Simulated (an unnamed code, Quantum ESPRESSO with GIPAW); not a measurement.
# KAlH4: reducing one 27Al shielding tensor by hand

A GIPAW calculation (PBEsol, plane-wave PAW, Quantum ESPRESSO with GIPAW in a patched development version; no macroscopic shape term) gives this shielding tensor, in ppm and Cartesian axes, for one Al site of KAlH4 (atom 3; AlH4; site symmetry -4):

```
    446.77       -1.58        0.00
      1.58      446.77        0.00
      0.00        0.00      456.41
```

The cell is the I4_1/a form of a database entry, atoms relaxed, static and at 0 K.

**Task.** Find the isotropic shielding, the principal values, span and skew, and the reduced anisotropy and asymmetry.

1. The isotropic value is a third of the trace: (446.77 + 446.77 + 456.41) / 3 = 450.0 ppm.

2. Line positions depend to first order on the symmetric part alone, (σ + σᵀ)/2. The antisymmetric part, at most 1.6 ppm here, drops out. Less the isotropic value, the symmetric part is

```
     -3.21        0.00        0.00
      0.00       -3.21        0.00
      0.00        0.00        6.43
```

3. For this traceless matrix D, let p = tr(D²)/6 = 10.33 and q = det(D)/2 = 33.18. With φ = arccos(q / p^(3/2)) / 3 = 0.00°, the eigenvalues are 2√p cos(φ + 120°·m): 6.4, -3.2 and -3.2. So σ11 = 446.8, σ22 = 446.8 and σ33 = 456.4 ppm.

4. Span Ω = σ33 − σ11 = 9.6 ppm. Skew κ = 3(σ_iso − σ22)/Ω = 1.00.

5. In the Haeberlen order, zz is the value farthest from σ_iso (456.4), yy the nearest (446.8). The reduced anisotropy is σ_zz − σ_iso = 6.4 ppm and η = (σ_yy − σ_xx)/(σ_zz − σ_iso) = 0.00. η = 0 and κ = ±1 follow from the axis through the site.

6. From the shielding alone, a static powder pattern of a rigid site is 9.6 ppm wide, with its peak 9.6 ppm from the most shielded edge; the quadrupolar coupling of this nucleus reshapes it and can swamp it.

The run (Quantum ESPRESSO's gipaw.x, NMR shieldings, PBEsol, KAlH4, 12 atoms, k-mesh 5×5×5, cutoff 55 Ry) took 10 min on 4 MPI ranks of Arm Neoverse V1, shared host. The earlier runs whose files it reads are not counted.

[Banner, clock, file and message-heading lines were taken out of the pw.x and gipaw.x logs.]

[Logs are printed without paths, hosts, clocks, repeated set-up lines and the standing remarks that a program may print on its own settings, such as how far it seeks lower states.]

[Hosts, paths, dates, database ids (printed as entryN), source tags and the programs' standing remarks are cut or masked in the printed files.]

[This study's Quantum ESPRESSO runs used a patched development version (8.0dev).]
